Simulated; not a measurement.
## Formation energy and levels of the interstitial Na_i (void) in AlN (F-43m)

Charge states of Na_i (void) in AlN (F-43m), set against the band edges. Model: a cell of 54 host atoms with 1 Na put in.

Calculated with an electronic-structure code; place-levels on r2SCAN runs: charge-transition levels and formation energies with image-charge correction and potential alignment at the atomic sites; PAW set soft_1.

## 1. The structure

The cell holds 55 atoms: 27 Al, 27 N and 1 Na. Its edges and angles: a = 9.269 Å, b = 9.269 Å, c = 9.269 Å, α = 60.0°, β = 60.0°, γ = 60.0°. It derives from AlN (space group F-43m). Nearest the centre at fractional (0.167, 0.833, 0.833): Na55 at 0.00 Å, N18 at 1.89 Å, N36 at 1.89 Å, N14 at 1.89 Å, N6 at 1.89 Å, Al35 at 2.18 Å, Al31 at 2.18 Å, Al23 at 2.18 Å.

Coordinates:

```xyz
55
Lattice="0.0000 6.5542 6.5542 6.5542 0.0000 6.5542 6.5542 6.5542 0.0000" Properties=species:S:1:pos:R:3 pbc="T T T"
Al    0.0000    0.0000    0.0000
N     1.0924    1.0924    1.0924
Al    2.1847    2.1847    0.0000
N     3.2771    3.2771    1.0924
Al    4.3695    4.3695    0.0000
N     5.4618    5.4618    1.0924
Al    2.1847    0.0000    2.1847
N     3.2771    1.0924    3.2771
Al    4.3695    2.1847    2.1847
N     5.4618    3.2771    3.2771
Al    6.5542    4.3695    2.1847
N     7.6466    5.4618    3.2771
Al    4.3695    0.0000    4.3695
N     5.4618    1.0924    5.4618
Al    6.5542    2.1847    4.3695
N     7.6466    3.2771    5.4618
Al    8.7389    4.3695    4.3695
N     9.8313    5.4618    5.4618
Al    0.0000    2.1847    2.1847
N     1.0924    3.2771    3.2771
Al    2.1847    4.3695    2.1847
N     3.2771    5.4618    3.2771
Al    4.3695    6.5542    2.1847
N     5.4618    7.6466    3.2771
Al    2.1847    2.1847    4.3695
N     3.2771    3.2771    5.4618
Al    4.3695    4.3695    4.3695
N     5.4618    5.4618    5.4618
Al    6.5542    6.5542    4.3695
N     7.6466    7.6466    5.4618
Al    4.3695    2.1847    6.5542
N     5.4618    3.2771    7.6466
Al    6.5542    4.3695    6.5542
N     7.6466    5.4618    7.6466
Al    8.7389    6.5542    6.5542
N     9.8313    7.6466    7.6466
Al    0.0000    4.3695    4.3695
N     1.0924    5.4618    5.4618
Al    2.1847    6.5542    4.3695
N     3.2771    7.6466    5.4618
Al    4.3695    8.7389    4.3695
N     5.4618    9.8313    5.4618
Al    2.1847    4.3695    6.5542
N     3.2771    5.4618    7.6466
Al    4.3695    6.5542    6.5542
N     5.4618    7.6466    7.6466
Al    6.5542    8.7389    6.5542
N     7.6466    9.8313    7.6466
Al    4.3695    4.3695    8.7389
N     5.4618    5.4618    9.8313
Al    6.5542    6.5542    8.7389
N     7.6466    7.6466    9.8313
Al    8.7389    8.7389    8.7389
N     9.8313    9.8313    9.8313
Na   10.9236    6.5542    6.5542
```

Screening for the image-charge correction: ε∞ = 4.64, ε0 = 8.51, computed on the host (DFPT, PBEsol, on the r2SCAN cell), and a cell off the functional's own equilibrium shifts the ionic part.

The cell's shortest repeat is 9.3 Å.

## 2. Charge states

Levels follow from differences of total energies between charge states, each relaxed by itself.

Random displacements of about 0.05 Å break the site symmetry at the start, so that the relaxation can reach a distorted minimum if there is one. Forces are taken at one point at (¼, ¼, ¼). The cell holds 1 electron fewer than the neutral one, with a uniform background that keeps it neutral on the whole.

The sampling was tested on the host first: at the k-points planned (1x1x1 shifted 0.25 0.25 0.25) its energy lies 0.045 eV an atom from the dense-mesh value, so the final energies take a denser sampling.

One of the inputs; charge, spin and start change from state to state.

Input file qp1.relax/input.yaml:

```yaml
crystal:
  lattice:
    - [0.0, 6.55418986, 6.55418986]
    - [6.55418986, 0.0, 6.55418986]
    - [6.55418986, 6.55418986, 0.0]
  atoms:
    - { symbol: Al, position: [0.0, 0.0, 0.0] }
    - { symbol: "N", position: [0.08333333, 0.08333333, 0.08333333] }
    - { symbol: Al, position: [0.0, 0.0, 0.33333333] }
    - { symbol: "N", position: [0.08333333, 0.08333333, 0.41666667] }
    - { symbol: Al, position: [0.0, 0.0, 0.66666667] }
    - { symbol: "N", position: [0.08333333, 0.08333333, 0.75] }
    - { symbol: Al, position: [0.0, 0.33333333, 0.0] }
    - { symbol: "N", position: [0.08333333, 0.41666667, 0.08333333] }
    - { symbol: Al, position: [0.0, 0.33333333, 0.33333333] }
    - { symbol: "N", position: [0.08333333, 0.41666667, 0.41666667] }
    - { symbol: Al, position: [0.0, 0.33333333, 0.66666667] }
    - { symbol: "N", position: [0.08333333, 0.41666667, 0.75] }
    - { symbol: Al, position: [0.0, 0.66666667, 0.0] }
    - { symbol: "N", position: [0.08333333, 0.75, 0.08333333] }
    - { symbol: Al, position: [0.0, 0.66666667, 0.33333333] }
    - { symbol: "N", position: [0.08333333, 0.75, 0.41666667] }
    - { symbol: Al, position: [0.0, 0.66666667, 0.66666667] }
    - { symbol: "N", position: [0.08333333, 0.75, 0.75] }
    - { symbol: Al, position: [0.33333333, 0.0, 0.0] }
    - { symbol: "N", position: [0.41666667, 0.08333333, 0.08333333] }
    - { symbol: Al, position: [0.33333333, 0.0, 0.33333333] }
    - { symbol: "N", position: [0.41666667, 0.08333333, 0.41666667] }
    - { symbol: Al, position: [0.33333333, 0.0, 0.66666667] }
    - { symbol: "N", position: [0.41666667, 0.08333333, 0.75] }
    - { symbol: Al, position: [0.33333333, 0.33333333, 0.0] }
    - { symbol: "N", position: [0.41666667, 0.41666667, 0.08333333] }
    - { symbol: Al, position: [0.33333333, 0.33333333, 0.33333333] }
    - { symbol: "N", position: [0.41666667, 0.41666667, 0.41666667] }
    - { symbol: Al, position: [0.33333333, 0.33333333, 0.66666667] }
    - { symbol: "N", position: [0.41666667, 0.41666667, 0.75] }
    - { symbol: Al, position: [0.33333333, 0.66666667, 0.0] }
    - { symbol: "N", position: [0.41666667, 0.75, 0.08333333] }
    - { symbol: Al, position: [0.33333333, 0.66666667, 0.33333333] }
    - { symbol: "N", position: [0.41666667, 0.75, 0.41666667] }
    - { symbol: Al, position: [0.33333333, 0.66666667, 0.66666667] }
    - { symbol: "N", position: [0.41666667, 0.75, 0.75] }
    - { symbol: Al, position: [0.66666667, 0.0, 0.0] }
    - { symbol: "N", position: [0.75, 0.08333333, 0.08333333] }
    - { symbol: Al, position: [0.66666667, 0.0, 0.33333333] }
    - { symbol: "N", position: [0.75, 0.08333333, 0.41666667] }
    - { symbol: Al, position: [0.66666667, 0.0, 0.66666667] }
    - { symbol: "N", position: [0.75, 0.08333333, 0.75] }
    - { symbol: Al, position: [0.66666667, 0.33333333, 0.0] }
    - { symbol: "N", position: [0.75, 0.41666667, 0.08333333] }
    - { symbol: Al, position: [0.66666667, 0.33333333, 0.33333333] }
    - { symbol: "N", position: [0.75, 0.41666667, 0.41666667] }
    - { symbol: Al, position: [0.66666667, 0.33333333, 0.66666667] }
    - { symbol: "N", position: [0.75, 0.41666667, 0.75] }
    - { symbol: Al, position: [0.66666667, 0.66666667, 0.0] }
    - { symbol: "N", position: [0.75, 0.75, 0.08333333] }
    - { symbol: Al, position: [0.66666667, 0.66666667, 0.33333333] }
    - { symbol: "N", position: [0.75, 0.75, 0.41666667] }
    - { symbol: Al, position: [0.66666667, 0.66666667, 0.66666667] }
    - { symbol: "N", position: [0.75, 0.75, 0.75] }
    - { symbol: Na, position: [0.166667, 0.833333, 0.833333] }
  host:
    repeats: [3, 3, 3]
    atoms:
      - { symbol: Al, position: [0.0, 0.0, 0.0] }
      - { symbol: "N", position: [0.25, 0.25, 0.25] }
total_charge: 1
basis:
  ecutwfc: 500
  xc_grid: 2
hamiltonian:
  xc: r2scan
  pseudopotentials: { kind: paw, paw: { folder: soft_1 } }
kpoints:
  mp_grid: { grid: [1, 1, 1], shift: [0.25, 0.25, 0.25] }
scf:
  occupations: { method: fixed }
  max_iter: 100
output:
  forces: true
  charged_corrections:
    epsilon: 4.64
    static_epsilon: 8.51
    defect_position: [0.166667, 0.833333, 0.833333]
relax:
  f_tol: 0.02
  max_steps: 80
  random_displacement: { amplitude: 0.05, seed: 2096 }
checkpoint:
  write: "../qp1.relax.run"
  compress: false
  write_wavefunctions: true
  write_every: 100000
```

On the command line:

```
$ dft run input.yaml --threads 4 --pin off --max-ram 7536MiB --backend cpu --events-out ev --progress --plain --runs-dir out
```

Defect states can disperse in a cell of this size, so the energy is taken again at a 2×2×2 shifted mesh, on the relaxed structure.

The run of this state that the levels use, under r2SCAN:

Input file qp1.point/input.yaml:

```yaml
crystal:
  checkpoint: "../qp1.relax.run"
  host: checkpoint
total_charge: 1
basis:
  ecutwfc: 500
  xc_grid: 2
hamiltonian:
  xc: r2scan
  pseudopotentials: { kind: paw, paw: { folder: soft_1 } }
kpoints:
  mp_grid: { grid: [2, 2, 2], shift: [0.5, 0.5, 0.5] }
scf:
  occupations: { method: fermi_dirac, width: 0.01 }
  max_iter: 100
output:
  forces: true
  eigenvalues: true
  charged_corrections:
    epsilon: 4.64
    static_epsilon: 8.51
    defect_position: [0.166667, 0.833333, 0.833333]
  eigenstates: { localisation: true }
  populations: true
  band_densities: [{ bands: [v1, v1] }, { bands: [c1, c1] }]
  write_density: true
  write_potential: true
  volumetric_format: npy
checkpoint:
  read: "../qp1.relax.run"
  write: "../qp1.point.run"
  compress: false
  write_wavefunctions: false
  write_every: 100000
```

Relaxations under r2SCAN at one point at (¼, ¼, ¼); times on 4 threads of Intel Xeon Platinum 8259CL at 2.50GHz (Skylake/Cascade Lake), shared host:

```
charge  moment (μB)  occupations    outcome  steps  largest displacement against the far atoms (Å)     time
     0            1        fixed  converged      8                                            0.15  2.9 min
    +1            0        fixed  converged      6                                            0.15     57 s
```

Single points under r2SCAN at a 2×2×2 shifted mesh; times on 4 threads of Intel Xeon Platinum 8259CL at 2.50GHz (Skylake/Cascade Lake), shared host:

```
charge  moment (μB)  occupations    outcome     time
     0            1  fermi-dirac  converged  1.9 min
    +1            0  fermi-dirac  converged     45 s
```

Distances (Å) from Na55 to the nearest atoms after relaxation with r2SCAN:

```
charge  moment (μB)      1.      2.      3.      4.       5.       6.
     0            1  N 1.96  N 1.98  N 1.98  N 1.98  Al 2.29  Al 2.30
    +1            0  N 1.96  N 1.96  N 1.96  N 1.97  Al 2.33  Al 2.33
```

## 3. Levels against the band edges, r2SCAN

A charged cell interacts with its images and the background, and its potential has another zero than the host's. place-levels removes the first by a point-charge model, screened by the static dielectric constant since the ions have relaxed around the charge, and the second by comparing potentials at atoms far from the defect.

The host is a run of the defect-free crystal in the same cutoffs, grids and k-points, so that basis and sampling errors cancel in part in the differences. The host is run in a cell of 2 atoms on a matching mesh. Its band edges are searched through the zone by a band path, so the gap is smaller than, or equal to, that on the mesh. Chemical potentials are energies per atom of Na (bcc), run with the same functional and cutoff.

Input file levels.point.yaml:

```yaml
host:
  run: host.point.run
states: [q0_M1.point.run, qp1.point.run]
geometry_from:
  q0_M1.point.run: q0_M1.relax.run
  qp1.point.run: qp1.relax.run
  host.point.run: host.relax.run
chemical_potentials:
  Na:
    energy: -1488.616329
    dataset: <sha256 of the dataset>
epsilon: 4.64
static_epsilon: 8.51
vertical:
  - { from: qp1.point.run, to: qp1.point_neutral.run }
```

On the command line:

```
$ dft place-levels levels.point.yaml -- --threads 4 --pin off --max-ram 7536MiB
```

Numbers of over 12 decimals in the logs are rounded to 6 here.

What it wrote:

```text
[... repeated set-up lines and file paths are left out, and long positions are rounded to six places ...]
(+1/0) 4.287 eV above the valence edge, in the conduction band
formation energy of charge +1: +3.919 eV with the Fermi level at the valence edge
formation energy of charge 0: +8.206 eV with the Fermi level at the valence edge
vertical +1 to 0: no energy, since no alignment is typed
  the change from vertical[0].from (qp1.point.run) to vertical[0].to (qp1.point_neutral.run): by its potential at epsilon 4.64 it stands at 0.118 0.782 0.782, with an rms radius of about 5.6 Å (3.3 3.3 3.3 Å across the planes of the cell's vectors); [...]
  edges by r2scan, gap 3.918 eV; the host is sampled to repeats of 18.54 Å
  the defect's cells are sampled to repeats of 18.54 Å, like sampling
  charge +1: -26559.2324 eV with its correction of +0.523 eV, at epsilon 8.51, aligned at sites: +0.2269 eV, mean over 24 atomic sites at or beyond 4.63 Å from the defect at [0.1667, 0.8333, 0.8333], with +0.000000 for the charge's moments and without [...]
  charge 0: +0.000 eV for its dipole among its images, +0.000 omitted
  of states[1] (qp1.point.run): how wide its charge is, is not read beside other atoms or cores, and a band state would take no correction. [...]
  of states[0] (q0_M1.point.run): stability_check_not_made
  of vertical[0].from (qp1.point.run): it parts from the run at its places by a charge that spreads by about 3.3 Å along one vector (1.3 Å or more is wide), by its potential at epsilon 4.64, taken for that of held ions (one typed too small widens it), where [...]
  vertical[0].to (qp1.point_neutral.run): levels filled in part (TS 0.004 eV): its energy is of no whole electron's
  of vertical[0].to (qp1.point_neutral.run): its moments are held at its close (magnetization.spin_locking), by a field of 0.295 eV a Bohr magneton, and its energy and levels are of the state that this holds: a run that lets them go can end lower; [...]
```

Wall time 0.29 s (4 threads of Intel Xeon Platinum 8259CL at 2.50GHz (Skylake/Cascade Lake), shared host).

Levels between the charges placed, in eV above the valence top:

```
        gap (eV)  (+1/0)
r2SCAN      3.92    4.29
```

Corrections by state:

```
charge  moment (μB)  image terms and alignment (eV)  band filling (eV)  ε used  over the lowest of its charge, as the program ranks them, band filling apart (eV)
    +1          0.0                           0.523                  -    8.51                                                                              0.000
     0          1.0                           0.000                  -       -                                                                              0.000
```

The charged structures listed were also run neutral, and place-levels reads from each pair, by the potential or the spins, how wide the charge is by which they differ; that can be the carrier of either run.

```
charge  rms radius (Å)  spread where it is widest against the cell (Å)  wide from (Å)  reading
    +1             5.6                                            3.25           1.31     wide
```

The neutral runs of these pairs need not share the spin of the lowest neutral state, and very wide values only mean spread over the cell.

From the program's caveats on the states, each cut to its opening words:

- charge +1: how wide its charge is, is not read beside other atoms or cores, and a band state would take no correction
- charge +1: its alignment with the host at atomic sites is doubtful: the mean over the far sites moves by +0.0818 eV from their farther parts to their nearer, more than [...]
- charge 0 (1 μB): flagged: stability check not made

Formation energies (eV), elemental references (Δμ(Na) = 0.00 eV):

```
charge  Fermi level at the valence top  at the conduction bottom
    +1                            3.92                      7.84
     0                            8.21                      8.21
```

## 4. Effect of the sampling

The relaxations' own energies give the levels at their sampling, for comparison.

Input file levels.relax_mesh.yaml:

```yaml
host:
  run: host.relax.run
states: [q0_M1.relax.run, qp1.relax.run]
chemical_potentials:
  Na:
    energy: -1488.616329
    dataset: <sha256 of the dataset>
```

On the command line:

```
$ dft place-levels levels.relax_mesh.yaml -- --threads 4 --pin off --max-ram 7536MiB
```

What it wrote:

```text
(+1/0) 4.402 eV above the valence edge, in the conduction band
formation energy of charge +1: +3.940 eV with the Fermi level at the valence edge
formation energy of charge 0: +8.342 eV with the Fermi level at the valence edge
  edges by r2scan, gap 3.870 eV; the host is sampled to repeats of 9.27 Å
[... the lines on each state left out ...]
```

Elapsed: 0.11 s, on 4 threads.

Levels between neighbouring charges, in eV above the valence top:

```
                        gap (eV)  (+1/0)
one point at (¼, ¼, ¼)      3.87    4.40
  a 2×2×2 shifted mesh      3.92    4.29
```

Going from one point at (¼, ¼, ¼) to a 2×2×2 shifted mesh moves the levels that carry no band-filling term by up to 0.11 eV and formation energies against the elements by up to 0.14 eV.

## 5. Summary of results

```
gap of the host                                                             : 3.92 eV (r2SCAN)
level (plus 1/0)                                                            : 4.29 eV above the valence top, past the conduction bottom
lowest of the charges placed, just above the valence top (0.02 eV)          : +1
lowest of the charges placed, just below the conduction bottom (0.02 eV)    : +1
lowest formation energy at mid-gap of the charges run, elemental references : 5.88 eV
standing of these levels                                                    : doubtful, see below
```

Of the charges placed (0 and +1), +1 is the lowest from 0.02 eV above the valence top to 0.02 eV below the conduction bottom, a gap of 3.92 eV. A neutral run at a charged structure lies 0.19 eV below the neutral state placed. Unless it holds a band carrier, charge 0 isn't at its lowest here, and with that energy the steps would read (+1/0) 4.10 eV, which can change which charges are lowest. Charges above +1 and below 0 were not placed, so these runs say nothing of levels that involve them. States placed: +1 at 0 μB; 0 at 1 μB. Other spin states or structures, where not listed, weren't placed. Na is taken at its element; compounds, which aren't counted here, bound the chemical potentials and would shift these formation energies. Going from one point at (¼, ¼, ¼) to a 2×2×2 shifted mesh moves the levels that carry no band-filling term by up to 0.11 eV and formation energies against the elements by up to 0.14 eV. The program doubts the alignment of potentials for at least one state, a sign that the cell is small. What this leaves open: r2SCAN makes the gap too small and tends to spread out bound carriers; where a gas molecule sets a chemical potential or the host's formation energy, its binding is uncorrected; force components of up to 0.40 eV/Å remain in a run at the final settings.

[Logs are printed without paths, hosts, clocks, repeated set-up lines and the standing remarks that a program may print on its own settings, such as how far it seeks lower states.]

[Hosts, paths, dates, database ids (printed as entryN), source tags and the programs' standing remarks are cut or masked in the printed files.]

[Where a table of states has a column of steps, it counts the stored structures, which are thinned; the runs took as many ionic steps or more.]

[A defect's name tells the site on which it was built; relaxed atoms can leave that site.]

[For some hosts the program warned that the k-mesh of the response run may be too coarse for force constants and the static dielectric constant; such warnings are not shown here.]
